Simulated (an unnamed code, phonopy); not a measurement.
## Mo: pressure against volume, fitted and tested on a withheld row

System: Mo, 1 Mo in the cell, space group Im-3m. From the study “Grüneisen parameters and expansion of Mo (Im-3m)”.

Method: DFT LDA, scalar-relativistic, plane waves, PAW; PAW set soft_1 (unnamed code). Settings shared by all rows: cutoff 420 eV. The q-mesh is coarse, and the expansion can converge slowly with it.

Results; the value marked ? is withheld:

```csv
volume (Å³/atom),pressure (GPa)
14.617,9.47
14.843,?
15.069,0.00
15.295,-4.22
15.521,-8.14
15.823,-12.91
```

Q: What pressure should the row at volume = 14.843 Å³/atom hold? Fit a suitable law to the other rows.

**Law.** The bulk modulus is B = −dP/d ln V, and it changes with volume, so the pressure is fitted as a parabola in u = ln(V/15.295). In symbols, P = c0 + c1 u + c2 u², with pressure in GPa.

**Fit.** Least squares on 5 rows gives c0 = -4.2249, c1 = -275.61 and c2 = 582.266.

| volume (Å³/atom) | u | computed | fit | computed − fit |
| --- | --- | --- | --- | --- |
| 14.617 | -0.045341 | 9.47 | 9.468 | 0.002 |
| 15.069 | -0.014886 | 0.00 | 0.007 | -0.007 |
| 15.295 | 0 | -4.22 | -4.225 | 0.005 |
| 15.521 | 0.014668 | -8.14 | -8.142 | 0.002 |
| 15.823 | 0.033939 | -12.91 | -12.908 | -0.002 |

At V = 15.295, where u = 0, the slope gives B = −dP/d ln V = 276 GPa. The fit crosses zero pressure at u = -0.0149, V = 15.07 Å³/atom.

**Prediction.** At volume = 14.843 Å³/atom, u = -0.029998, so the law predicts 4.567 GPa. The computed value is 4.56 GPa, within one unit of its last digit of the prediction. The row lies between fitted rows, so this is an interpolation. The miss is of the size of the rounding of the printed values.

Wall times in the study that this comes from, which may hold more runs than are used here (unnamed code, LDA, Mo, 1 atom, cutoff 420 eV), all on 8 threads of Arm Neoverse V1, shared host:

| run | k-mesh | q-mesh | runs | wall time |
| --- | --- | --- | --- | --- |
| SCF | 8×8×8 | – | 1 | 0.84 s |
| cell relaxation | 8×8×8 | – | 1 | 0.81 s |
| cell relaxation | 18×18×18 | – | 1 | 1.7 s |
| cell relaxation | 20×20×20 | – | 1 | 2 s |
| DFPT phonons | 20×20×20 | 4×4×4 | 6 | 71 to 75 s each |
| SCF | 20×20×20 | – | 5 | 0.59 to 1.1 s each |

[Logs are printed without paths, hosts, clocks, repeated set-up lines and the standing remarks that a program may print on its own settings, such as how far it seeks lower states.]

[Hosts, paths, dates, database ids (printed as entryN), source tags and the programs' standing remarks are cut or masked in the printed files.]

[A step with changed settings may run another functional than the one named; its input shows which.]
